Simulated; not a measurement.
## The valence band of ZnS as photoemission sees it

Aim: the valence spectrum of ZnS from He I to hard X-rays, and which orbitals make each feature.

Method: DFT, PBE, plane-wave PAW, default files, scalar-relativistic, in the first sound run; inputs show where later runs differ.

The database entry behind the starting cell has ideal inner coordinates that were not refined, so it need not match the best structure at ambient conditions.

### Step 1. The structure

The structure is hexagonal, space group P6_3mc (No. 186). The conventional cell has a = 3.812 Å, b = 3.812 Å, c = 18.690 Å, α = 90.00°, β = 90.00°, γ = 120.00°. Nearest to Zn lie 4 S at 2.33 to 2.34 Å. Nearest to S lie 4 Zn at 2.33 to 2.34 Å. S has 4 Zn at 2.33 to 2.34 Å nearest. S has 4 Zn at 2.33 to 2.34 Å nearest. Farther neighbours and most contacts between anions are not listed.

Coordinates:

```cif
data_structure
_symmetry_space_group_name_H-M 'P 1'
_symmetry_Int_Tables_number 1
_cell_length_a 3.8120
_cell_length_b 3.8120
_cell_length_c 18.6900
_cell_angle_alpha 90.000
_cell_angle_beta 90.000
_cell_angle_gamma 120.000
_cell_volume 235.20
loop_
_atom_site_label
_atom_site_type_symbol
_atom_site_fract_x
_atom_site_fract_y
_atom_site_fract_z
_atom_site_occupancy
Zn1 Zn 0.33333 0.66667 0.83333 1
Zn2 Zn 0.66667 0.33333 0.33333 1
Zn3 Zn 0.66667 0.33333 0.66667 1
Zn4 Zn 0.33333 0.66667 0.16667 1
Zn5 Zn 0.00000 0.00000 0.50000 1
Zn6 Zn 0.00000 0.00000 0.00000 1
S7 S 0.33333 0.66667 0.95833 1
S8 S 0.66667 0.33333 0.45833 1
S9 S 0.66667 0.33333 0.79167 1
S10 S 0.33333 0.66667 0.29167 1
S11 S 0.00000 0.00000 0.62500 1
S12 S 0.00000 0.00000 0.12500 1
```

### Step 2. Self-consistent run, DOS and bands

First the ground state, then the DOS by atom and shell, which the cross sections turn into spectra. The DOS is taken on a denser mesh than the density.

File input.yaml:

```yaml
crystal:
  lattice:
    - [3.812, 0.0, 0.0]
    - [-1.906, 3.3012888392, 0.0]
    - [0.0, 0.0, 18.68999]
  atoms:
    - { symbol: Zn, position: [0.3333333333, 0.6666666667, 0.83333] }
    - { symbol: Zn, position: [0.6666666667, 0.3333333333, 0.33333] }
    - { symbol: Zn, position: [0.6666666667, 0.3333333333, 0.66667] }
    - { symbol: Zn, position: [0.3333333333, 0.6666666667, 0.16667] }
    - { symbol: Zn, position: [0.0, 0.0, 0.5] }
    - { symbol: Zn, position: [0.0, 0.0, 0.0] }
    - { symbol: S, position: [0.3333333333, 0.6666666667, 0.95833] }
    - { symbol: S, position: [0.6666666667, 0.3333333333, 0.45833] }
    - { symbol: S, position: [0.6666666667, 0.3333333333, 0.79167] }
    - { symbol: S, position: [0.3333333333, 0.6666666667, 0.29167] }
    - { symbol: S, position: [0.0, 0.0, 0.625] }
    - { symbol: S, position: [0.0, 0.0, 0.125] }
kpoints:
  mp_grid: { grid: [6, 6, 2] }
  band_path:
    path:
      - [[0.0, 0.0, 0.0], [0.5, 0.0, 0.0], [0.333333, 0.333333, 0.0], [0.0, 0.0, 0.0], [0.0, 0.0, 0.5], [0.5, 0.0, 0.5], [0.333333, 0.333333, 0.5], [0.0, 0.0, 0.5]]
      - [[0.5, 0.0, 0.5], [0.5, 0.0, 0.0]]
      - [[0.333333, 0.333333, 0.5], [0.333333, 0.333333, 0.0]]
    npoints: 10
scf:
  occupations: { method: fermi_dirac, width: 0.02 }
  n_extra_bands: 28
hamiltonian:
  xc: pbe
  pseudopotentials: { kind: paw }
output:
  forces: true
  stress: true
  dos:
    projected: true
    de: 0.05
    e_range: [-30, 12]
    nscf_kmesh: { grid: [12, 12, 2] }
  fatbands: true
```

On the command line:

```console
$ dft run input.yaml --threads 4 --pin off --max-ram 8192MiB --backend cpu --events-out ev --progress --plain --runs-dir out
```

Numbers of over 12 decimals in the logs are rounded to 6 here.

The log of the run:

```text
scf.n_extra_bands = 28 over 54 filled bands (N_el = 108.0): the run solves 82 bands
Engine: dft, aarch64-unknown-linux-gnu
Pseudopotentials: kind: paw
Pseudopotential: Zn, paw, valence charge 12, recommended cutoff 420 eV (normal), Zn.paw
Pseudopotential: S, paw, valence charge 6, recommended cutoff 420 eV (normal), S.paw
Functional definition: PBE
  parameter kappa = 0.804
  parameter beta = 0.066725
  exchange = pbe_x(kappa = kappa, mu = beta*pi^2/3)
  correlation = pbe_c(beta = beta)
Crystal: 12 atoms, lattice volume = 235.204 Å³
Basis set: ecut = 420 eV, 4611 PW (Γ), exchange–correlation on 54×54×250 points (8 copies of the dense FFT grid, shifted against one another)
Bands: 82, of which v1, the nominal top of the filled ones, is band 54 counted from 1 (53 counted from 0)
Symmetry: 12 space group operations
Space group: P63mc (ITA 186), of the structure as read, at distance tolerance 6.2e-5 Å
k-points: 14 of 72
Non-local potential: Zn, projectors of the file, l = 0: 2, l = 1: 2, l = 2: 3, l = 3: 1
Non-local potential: S, projectors of the file, l = 0: 2, l = 1: 2, l = 2: 2
PAW form: soft (Blöchl's): semilocal exchange-correlation on the pseudo side does not see the compensation charge
PAW one-centre angular grid: Zn, 590 points (default); XC on 64 Gauss nodes
PAW one-centre angular grid: S, 110 points (default); XC on 64 Gauss nodes
Initial density: superposition of atomic densities (neutral atoms: chi_scale 0, normalization atom), corrected by the library's trained network
Initial wavefunctions: pseudopotential atomic-orbital guess
Functional: x = pbe(κ = 0.804, μ = 0.219515), c = pbe(β = 0.066725)
SCF iter   1: F=—  HF=-25336.343088 eV  |F-HF|=—  |Δ(HF+E_count)|=         —  Δρ=5.81e-4  dr2=1.72e-3  ethr=1.77e-3  ⟨swp⟩=7.1  Hψ=5458  notcnv=0  defer=91
preconditioner: auto → Resta (q_TF=auto, 2.396 Å⁻¹)  ε∞=4.9  [insulator: Δε(μ)=2.156 eV  Ē_g=12.798 eV  σ=0.020 eV  W_gap=1.00  n_scr=68 (ndim 8)  ℏωp=25.2 eV  f_vac=0.030  D(μ)=0.00/eV (n_scr^D=0)  ε∞_Penn≈4.9]
SCF iter   2: F=—  HF=-25336.342444 eV  |F-HF|=—  |Δ(HF+E_count)|=   6.44e-4  Δρ=4.49e-4  dr2=5.79e-4  ethr=1.59e-6  ⟨swp⟩=2.5  Hψ=2131  notcnv=0  defer=227
SCF iter   3: F=—  HF=-25336.342685 eV  |F-HF|=—  |Δ(HF+E_count)|=   2.42e-4  Δρ=3.61e-4  dr2=1.55e-4  ethr=5.36e-7  ⟨swp⟩=2.0  Hψ=1583  notcnv=0  defer=227
SCF iter   4: F=—  HF=-25336.342586 eV  |F-HF|=—  |Δ(HF+E_count)|=   9.93e-5  Δρ=7.87e-5  dr2=1.58e-5  ethr=1.43e-7  ⟨swp⟩=2.0  Hψ=1521  notcnv=0  defer=227
SCF iter   5: F=—  HF=-25336.342371 eV  |F-HF|=—  |Δ(HF+E_count)|=   2.15e-4  Δρ=3.07e-5  dr2=3.44e-6  ethr=1.46e-8  ⟨swp⟩=2.6  Hψ=1532  notcnv=0  defer=227
SCF iter   6: F=—  HF=-25336.342372 eV  |F-HF|=—  |Δ(HF+E_count)|=   1.63e-6  Δρ=9.97e-6  dr2=3.83e-7  ethr=3.18e-9  ⟨swp⟩=2.3  Hψ=1343  notcnv=0  defer=227
SCF iter   7: F=—  HF=-25336.342373 eV  |F-HF|=—  |Δ(HF+E_count)|=   2.69e-7  Δρ=7.76e-6  dr2=8.56e-8  ethr=9.26e-11  ⟨swp⟩=11.9  Hψ=6070  notcnv=0
SCF iter   8: F=-25336.342373 eV  HF=-25336.342373 eV  |F-HF|=9.19e-9  |Δ(HF+E_count)|=   3.82e-8  Δρ=1.41e-6  dr2=4.76e-9  ethr=7.92e-11  ⟨swp⟩=4.3  Hψ=3462  notcnv=0
SCF 1 converged in 8 iterations: F = -25336.342373 eV  dr2 = 4.76e-9
  greatest PAW one-centre occupation: 0.983 electrons in one spin orbital (limit 2), on the Zn atom at site 2 (counted from 0), in its partial waves of l = 2
NSCF: frozen V_eff on 93 k-points
NSCF: frozen V_eff on 38 k-points
SCF converged after 8 iterations
Free energy (F): -25336.342373 eV
Harris-Foulkes:  -25336.342373 eV  (|F-HF|=9.19e-9)
Internal energy: -25336.342373 eV  (E = F + TS)
E sigma→0 (E₀):  -25336.342373 eV
Fermi energy:    6.966509 eV
--- Per-component energies (eV) ---
  E_band       = 37.407805
  E_kinetic    = 1431.360922
  E_local      = -12226.565203  (includes V_loc(G=0)·N_el)
  E_nonlocal   = 3856.117930
  E_hartree    = 5113.978574
  E_xc         = -1407.170648
  E_vxc        = -838.346310  (∫ρ·V_xc dr)
  E_paw        = -14570.686968  (= ΣΔE_a)
  E_vpaw       = -2413.115393  (= ΣTr[D̂ρ^β])
  E_aug_tail   = -0.002223  (compensation charges beyond the density's cutoff)
  E_ewald      = -7533.374756
  E_smearing   = -0.000000  (= −TS)
  E_closure    = 0.000000  (closes the sum)
  Σ components = -25336.342373   (vs F -25336.342373, Δ=0.00e0)
--- Forces (eV/Å), atoms counted from 1 ---
  atom   1  Zn     0.00000000    -0.00000000     0.00342475
  atom   2  Zn     0.00000000     0.00000000     0.00342475
  atom   3  Zn     0.00000000    -0.00000000     0.01409424
  atom   4  Zn     0.00000000     0.00000000     0.01409424
  atom   5  Zn     0.00000000     0.00000000    -0.00246801
  atom   6  Zn     0.00000000    -0.00000000    -0.00246801
  atom   7  S     -0.00000000     0.00000000    -0.03058882
  atom   8  S      0.00000000    -0.00000000    -0.03058882
  atom   9  S      0.00000000     0.00000000    -0.00763083
  atom  10  S      0.00000000    -0.00000000    -0.00763083
  atom  11  S      0.00000000     0.00000000     0.02317251
  atom  12  S     -0.00000000    -0.00000000     0.02317251
  max |Σ_I F_I| component: 7.67e-6 eV/Å
--- Stress (GPa, compression-positive) ---
        2.119038       0.000000      -0.000000
        0.000000       2.119038      -0.000000
        0.000000       0.000000       2.142710
  P = ⅓ Tr σ = 2.1269 GPa (21.269 kbar)
--- Band table (eV; the first three rows and the last of 14) ---
  k-point 0: bands = [... 50 lower, 5.6358, 5.8531, 5.8768, 5.8768, 8.0384, 9.0857, 9.1343, 9.2101, ... 24 higher]
  k-point 1: bands = [... 50 lower, 5.8085, 5.8085, 5.8085, 5.8085, 8.5160, 8.5160, 9.1460, 9.1460, ... 24 higher]
  k-point 2: bands = [... 50 lower, 5.3518, 5.3592, 5.6245, 5.6538, 9.1536, 9.8463, 10.0078, 10.0934, ... 24 higher]
  k-point 13: bands = [... 50 lower, 4.1709, 4.1709, 4.3182, 4.3182, 10.5419, 10.5419, 10.6283, 10.6283, ... 24 higher]
```

Elapsed: 84 s, on 4 threads of Arm Neoverse V2, shared host; peak memory 1.3 GiB.

In the SCF lines HF is the Harris–Foulkes energy and dr2 the Hartree energy of the density residual, in eV; the loop may stop once dr2 is under the threshold and the program's other checks hold. Hψ counts applications of the Hamiltonian.

This step gave:

| Item | Value |
| --- | --- |
| free energy | -25336.3424 eV |
| Fermi energy | 6.967 eV |
| symmetry operations | 12 |
| pressure | 2.127 GPa |
| gap on the k-mesh | 2.162 eV |
| zero of energy | valence-band maximum |
| share of occupied states in no projected shell | 0.0106 of the occupied states in the window |
| gap on the path | 2.162 eV |
| least direct gap on the path | 2.162 eV |
| valence top on path | 0 eV |

Electronic bands along the path, in eV, zero at the valence-band maximum; v1 is the highest filled band, c1 the lowest empty one:

| point | v4 | v3 | v2 | v1 | c1 | c2 | c3 | c4 |
| --- | --- | --- | --- | --- | --- | --- | --- | --- |
| Γ | -0.24 | -0.02 | 0.00 | 0.00 | 2.16 | 3.21 | 3.26 | 3.33 |
| halfway | -0.79 | -0.78 | -0.51 | -0.45 | 3.60 | 3.94 | 4.32 | 4.33 |
| M | -1.27 | -1.26 | -1.10 | -0.88 | 3.43 | 3.56 | 3.60 | 3.87 |
| halfway | -1.60 | -1.45 | -1.32 | -1.26 | 4.01 | 4.33 | 4.36 | 4.48 |
| K | -1.90 | -1.55 | -1.49 | -1.49 | 4.42 | 4.42 | 4.42 | 5.34 |
| halfway | -1.16 | -1.12 | -0.89 | -0.54 | 4.30 | 4.32 | 4.40 | 5.05 |
| Γ | -0.24 | -0.02 | 0.00 | 0.00 | 2.16 | 3.21 | 3.26 | 3.33 |
| halfway | -0.15 | -0.15 | -0.02 | -0.02 | 2.31 | 3.00 | 3.24 | 3.31 |
| A | -0.07 | -0.07 | -0.07 | -0.07 | 2.64 | 2.64 | 3.27 | 3.27 |
| halfway | -0.69 | -0.69 | -0.54 | -0.54 | 3.79 | 3.79 | 4.22 | 4.22 |
| L | -1.22 | -1.22 | -0.99 | -0.99 | 3.36 | 3.36 | 3.85 | 3.85 |
| halfway | -1.67 | -1.67 | -1.22 | -1.22 | 4.02 | 4.02 | 4.67 | 4.67 |
| H | -1.71 | -1.71 | -1.56 | -1.56 | 4.67 | 4.67 | 4.75 | 4.75 |
| halfway | -1.18 | -1.18 | -0.64 | -0.64 | 4.28 | 4.28 | 4.70 | 4.70 |
| A | -0.07 | -0.07 | -0.07 | -0.07 | 2.64 | 2.64 | 3.27 | 3.27 |
| jump to L | -1.22 | -1.22 | -0.99 | -0.99 | 3.36 | 3.36 | 3.85 | 3.85 |
| halfway | -1.38 | -1.12 | -1.11 | -0.91 | 3.35 | 3.48 | 3.77 | 3.83 |
| M | -1.27 | -1.26 | -1.10 | -0.88 | 3.43 | 3.56 | 3.60 | 3.87 |
| jump to H | -1.71 | -1.71 | -1.56 | -1.56 | 4.67 | 4.67 | 4.75 | 4.75 |
| halfway | -1.84 | -1.59 | -1.52 | -1.52 | 4.50 | 4.50 | 4.51 | 5.09 |
| K | -1.90 | -1.55 | -1.49 | -1.49 | 4.42 | 4.42 | 4.42 | 5.34 |

Of the projections kept (Zn s, Zn d, S s, S p, not projected), the largest for each band there; the rest of the weight can lie on other orbitals:

| point | v4 | v3 | v2 | v1 | c1 | c2 | c3 | c4 |
| --- | --- | --- | --- | --- | --- | --- | --- | --- |
| Γ | S p 0.89 | S p 0.89 | S p 0.89 | S p 0.89 | Zn s 0.63 | Zn s 0.53 | Zn s 0.54 | Zn s 0.49 |
| M | S p 0.89 | S p 0.89 | S p 0.87 | S p 0.89 | Zn s 0.40 | not projected 0.61 | not projected 0.69 | not projected 0.55 |
| K | S p 0.88 | S p 0.89 | S p 0.89 | S p 0.89 | not projected 0.68 | not projected 0.68 | not projected 0.66 | not projected 0.44 |
| Γ | S p 0.89 | S p 0.89 | S p 0.89 | S p 0.89 | Zn s 0.63 | Zn s 0.53 | Zn s 0.54 | Zn s 0.49 |
| A | S p 0.89 | S p 0.89 | S p 0.89 | S p 0.89 | Zn s 0.58 | Zn s 0.58 | Zn s 0.51 | Zn s 0.51 |
| L | S p 0.87 | S p 0.87 | S p 0.89 | S p 0.89 | not projected 0.56 | not projected 0.56 | not projected 0.50 | not projected 0.50 |

The DOS has structure finer than the step of the table below, so its rows give means over 1 eV, whole bins alone (the curve runs from -14.7 to 9.72 eV). Peaks (eV: height): total -12.0: 26.2, -6.3: 117, -5.9: 113, 7.1: 15.7; Zn 3d -6.3: 102, -5.9: 112; S 3p -6.3: 13.4, -4.6: 7.68, -2.1: 9.86, -1.6: 10.7; S 3s -12.0: 24.2; Zn 4s -4.6: 3.47, 4.3: 3.68, 4.6: 3.28, 5.1: 2.43.

* holds the states left over by the projection beside any projected weight of its own. Table of DOS by E, zero at the valence-band maximum; means over each step; values in states/eV/cell:

| E (eV) | total | Zn 3d | S 3p | S 3s | Zn 4s | Zn 4p* |
| --- | --- | --- | --- | --- | --- | --- |
| -14 | 0 | 0 | 0 | 0 | 0 | 0 |
| -13 | 2.40 | 0.0362 | 0.0185 | 1.75 | 0.593 | 0 |
| -12 | 9.60 | 0.423 | 0.0393 | 8.40 | 0.701 | 0.00739 |
| -11 | 0 | 0 | 0 | 0 | 0 | 0 |
| -10 | 0 | 0 | 0 | 0 | 0 | 0 |
| -9 | 0 | 0 | 0 | 0 | 0 | 0 |
| -8 | 0 | 0 | 0 | 0 | 0 | 0 |
| -7 | 0 | 0 | 0 | 0 | 0 | 0 |
| -6 | 59.3 | 54.6 | 3.80 | 0.187 | 0.651 | 0.0888 |
| -5 | 5.15 | 1.33 | 2.58 | 0.137 | 1.06 | 0.0450 |
| -4 | 4.93 | 0.999 | 2.64 | 0.308 | 0.907 | 0.0760 |
| -3 | 5.80 | 0.666 | 4.47 | 0.185 | 0.296 | 0.192 |
| -2 | 10.1 | 0.868 | 8.57 | 0.115 | 0.195 | 0.384 |
| -1 | 9.39 | 0.813 | 8.15 | 0.0426 | 0.0643 | 0.323 |
| 0 | 1.28 | 0.121 | 1.12 | 0.00168 | 0.00210 | 0.0285 |
| 1 | 0 | 0 | 0 | 0 | 0 | 0 |
| 2 | 0.00746 | 0 | 4.9e-4 | 0.00241 | 0.00448 | 6.1e-5 |
| 3 | 0.480 | 0.00164 | 0.0755 | 0.0879 | 0.238 | 0.0772 |
| 4 | 7.04 | 0.0241 | 1.11 | 0.425 | 2.43 | 3.05 |
| 5 | 7.27 | 0.0234 | 1.27 | 0.186 | 2.15 | 3.63 |
| 6 | 7.32 | 0.0152 | 0.722 | 0.0501 | 1.01 | 5.53 |
| 7 | 8.59 | 0.0145 | 0.340 | 0.0211 | 0.322 | 7.89 |
| 8 | 7.82 | 0.0130 | 0.275 | 0.0230 | 0.323 | 7.19 |
| 9 | 6.27 | 0.00927 | 0.195 | 0.0129 | 0.275 | 5.77 |

This run's widths, added to any smearing of the DOS itself: Gaussian 0.2 eV, Lorentzian 0.1 eV. The intensity by binding energy, zero at the valence-band maximum; values in % of the maximum within 13 eV:

| binding energy (eV) | 21.2 eV | 40.8 eV | 250 eV | 1486.7 eV | 8047.8 eV |
| --- | --- | --- | --- | --- | --- |
| -1 | 0.241 | 0.0542 | 0.0490 | 0.0616 | 0.0632 |
| 0 | 2.52 | 0.348 | 0.292 | 0.409 | 0.390 |
| 1 | 28.7 | 3.55 | 2.91 | 4.28 | 4.42 |
| 2 | 28.5 | 3.62 | 2.96 | 4.47 | 5.58 |
| 3 | 16.9 | 2.58 | 2.17 | 3.25 | 5.08 |
| 4 | 8.97 | 2.42 | 2.16 | 3.17 | 7.06 |
| 5 | 8.21 | 2.85 | 2.66 | 3.36 | 5.61 |
| 6 | 79.8 | 86.2 | 86.0 | 86.3 | 43.3 |
| 7 | 1.68 | 1.60 | 1.59 | 1.62 | 0.919 |
| 8 | 0.379 | 0.347 | 0.343 | 0.360 | 0.262 |
| 9 | 0.176 | 0.157 | 0.153 | 0.174 | 0.198 |
| 10 | 0.104 | 0.1000 | 0.0927 | 0.132 | 0.280 |
| 11 | - | 0.110 | 0.0866 | 0.218 | 0.833 |
| 12 | - | 6.21 | 3.76 | 17.7 | 85.4 |
| 13 | - | 0.736 | 0.420 | 2.35 | 12.8 |
| 14 | - | 0.0487 | 0.0370 | 0.105 | 0.435 |

Maxima picked by a test of local sharpness, so broad peaks and shoulders can be missing; peaks within 0.45 eV of a curve's cut are left out. Valence peaks, by row:

| photon energy (eV) | binding energy (eV) | height (% of the maximum within 13 eV) | main shell | its share (%) |
| --- | --- | --- | --- | --- |
| 21.2 | 6.209 | 100 | Zn 3d | 76.65 |
| 21.2 | 5.859 | 85.81 | Zn 3d | 93.78 |
| 21.2 | 4.609 | 19.84 | S 3p | 87.08 |
| 21.2 | 2.809 | 20.62 | S 3p | 94.51 |
| 21.2 | 2.059 | 28.85 | S 3p | 95.72 |
| 21.2 | 1.209 | 31.73 | S 3p | 95.97 |
| 40.8 | 12.11 | 7.127 | S 3s | 82.38 |
| 40.8 | 6.209 | 96.71 | Zn 3d | 97.96 |
| 40.8 | 5.859 | 100 | Zn 3d | 99.46 |
| 40.8 | 4.609 | 4.696 | Zn 3d | 63.38 |
| 250 | 12.11 | 4.281 | S 3s | 71.55 |
| 250 | 6.209 | 96.3 | Zn 3d | 98.54 |
| 250 | 5.859 | 100 | Zn 3d | 99.63 |
| 250 | 4.609 | 4.169 | Zn 3d | 71.51 |
| 1487 | 12.11 | 20.55 | S 3s | 91.82 |
| 1487 | 6.209 | 97.16 | Zn 3d | 97.02 |
| 1487 | 5.859 | 100 | Zn 3d | 98.97 |
| 1487 | 4.609 | 6.324 | Zn 3d | 46.83 |
| 8048 | 12.11 | 100 | S 3s | 94.77 |
| 8048 | 6.209 | 49.9 | Zn 3d | 86.54 |
| 8048 | 5.859 | 49.4 | Zn 3d | 91.77 |
| 8048 | 4.609 | 16.06 | Zn 4s | 68.08 |
| 8048 | 2.859 | 5.563 | S 3p | 39.26 |
| 8048 | 2.059 | 5.696 | S 3p | 54.95 |

The intensity has structure finer than the step of the table below, so its rows give means over 0.5 eV, whole bins alone (the curve runs from -14.7 to 1.42 eV). Peaks (eV: height): Zn L-alpha -5.98: 99.6; S K-beta -6.18: 39.9, -1.48: 100.0; S K-beta, E along x -6.18: 39.9, -1.58: 99.0; S K-beta, E along y -6.18: 39.9, -1.58: 99.0; S K-beta, E along z -6.18: 39.8, -1.38: 103.

Shapes are the site's partial DOS without matrix elements, which overweights lines from ligand s bands. Table of intensity by emission energy less the core level's binding energy, zero at the valence-band maximum; means over each step; values in % of the unpolarised maximum:

| emission energy less the core level's binding energy (eV) | Zn L-alpha | S K-beta | S K-beta, E along x | S K-beta, E along y | S K-beta, E along z | S L2,3 |
| --- | --- | --- | --- | --- | --- | --- |
| -14.0 | 0.304 | 0.357 | 0.357 | 0.357 | 0.357 | 0.298 |
| -13.5 | 0.386 | 0.438 | 0.438 | 0.438 | 0.438 | 1.75 |
| -13.0 | 0.581 | 0.633 | 0.633 | 0.633 | 0.634 | 15.0 |
| -12.5 | 1.02 | 0.893 | 0.893 | 0.893 | 0.894 | 59.8 |
| -12.0 | 1.25 | 0.868 | 0.869 | 0.869 | 0.866 | 78.2 |
| -11.5 | 0.902 | 0.706 | 0.707 | 0.707 | 0.704 | 11.1 |
| -11.0 | 0.782 | 0.711 | 0.711 | 0.711 | 0.711 | 0.682 |
| -10.5 | 0.878 | 0.802 | 0.802 | 0.802 | 0.802 | 0.276 |
| -10.0 | 1.08 | 0.943 | 0.943 | 0.943 | 0.943 | 0.158 |
| -9.5 | 1.39 | 1.14 | 1.14 | 1.14 | 1.14 | 0.104 |
| -9.0 | 1.89 | 1.44 | 1.44 | 1.44 | 1.44 | 0.0747 |
| -8.5 | 2.75 | 1.90 | 1.89 | 1.89 | 1.90 | 0.0574 |
| -8.0 | 4.39 | 2.71 | 2.71 | 2.71 | 2.72 | 0.0470 |
| -7.5 | 8.26 | 4.54 | 4.54 | 4.54 | 4.55 | 0.0417 |
| -7.0 | 21.0 | 10.7 | 10.7 | 10.7 | 10.8 | 0.0451 |
| -6.5 | 61.6 | 29.7 | 29.6 | 29.6 | 29.7 | 0.141 |
| -6.0 | 94.9 | 35.2 | 35.3 | 35.3 | 35.1 | 1.14 |
| -5.5 | 58.9 | 23.4 | 23.4 | 23.4 | 23.5 | 2.15 |
| -5.0 | 21.6 | 32.0 | 31.9 | 31.9 | 32.4 | 1.08 |
| -4.5 | 10.5 | 43.5 | 43.3 | 43.3 | 43.9 | 2.37 |
| -4.0 | 6.59 | 37.9 | 38.0 | 38.0 | 37.7 | 2.52 |
| -3.5 | 4.52 | 38.8 | 39.0 | 39.0 | 38.3 | 1.92 |
| -3.0 | 3.70 | 57.6 | 57.3 | 57.3 | 58.3 | 1.55 |
| -2.5 | 3.36 | 78.4 | 79.2 | 79.2 | 76.8 | 1.24 |
| -2.0 | 3.16 | 93.7 | 95.3 | 95.3 | 90.6 | 0.973 |
| -1.5 | 2.96 | 99.1 | 97.9 | 97.9 | 101 | 0.644 |
| -1.0 | 2.51 | 85.8 | 84.3 | 84.3 | 88.9 | 0.366 |
| -0.5 | 1.73 | 53.0 | 53.2 | 53.2 | 52.7 | 0.137 |
| 0.0 | 1.02 | 23.9 | 24.4 | 24.4 | 23.0 | 0.0258 |
| 0.5 | 0.633 | 9.83 | 9.97 | 9.97 | 9.54 | 0.0104 |
| 1.0 | 0.468 | 5.26 | 5.29 | 5.29 | 5.19 | 0.00819 |

Recipe: projected DOS times atomic cross section and asymmetry factor (unpolarised light, 54.7° from the beam), occupied states only, Fermi edge at 20 K, a Lorentzian width of 0.1 eV growing by 0 eV per eV of binding energy, and a resolution of 0.2 eV. Curves are cut 10 eV under the photon energy, above any shell that the free atom's threshold puts out of reach, or at the lower edge of the window: 11 eV at 21.2 eV, 14.7 eV at 40.8 eV, 14.7 eV at 250 eV, 14.7 eV at 1486.7 eV and 14.7 eV at 8047.8 eV. A star in tables and legends marks shells that hold the states left over by the projection (1.1 % of the filled ones), a stand-in for orbitals that the files don't project on. Matrix elements of the solid and inelastic losses aren't modelled, nor non-dipole terms, which matter above 3 keV.

Share of each shell in the spectrum's area (%), by photon energy:

| shell | 21.2 eV | 40.8 eV | 250 eV | 1486.7 eV | 8047.8 eV |
| --- | --- | --- | --- | --- | --- |
| Zn 4s | 0.1 | 0.4 | 0.3 | 2.1 | 14.7 |
| Zn 3d | 40.8 | 86.9 | 91.1 | 76.0 | 27.3 |
| S 3s | 0.0 | 4.5 | 2.4 | 12.6 | 49.8 |
| S 3p | 58.9 | 8.2 | 6.1 | 9.2 | 7.9 |

Cross sections used, in Mb an electron:

| shell | 21.2 eV | 40.8 eV | 250 eV | 1486.7 eV | 8047.8 eV |
| --- | --- | --- | --- | --- | --- |
| Zn 4s | 0.018 | 0.047 | 0.0076 | 4.0e-4 | 1.1e-5 |
| Zn 3d | 0.39 | 0.76 | 0.20 | 0.0011 | 1.5e-6 |
| S 3s | - | 0.21 | 0.029 | 9.8e-4 | 1.5e-5 |
| S 3p | 1.1 | 0.14 | 0.026 | 2.5e-4 | 8.4e-7 |

At this level the gap is 2.16 eV on the path.

[end of part 1 of 3]

[Logs are printed without paths, hosts, clocks, repeated set-up lines and the standing remarks that a program may print on its own settings, such as how far it seeks lower states.]

[Hosts, paths, dates, database ids (printed as entryN), source tags and the programs' standing remarks are cut or masked in the printed files.]

[Maps of the electrostatic potential energy from the program leave out the sawtooth potential of an applied field or a dipole correction, so their vacuum need not be flat; work functions include it.]

[Peak lists hold at most the 14 tallest peaks of each spectrum; further lines can be left out.]
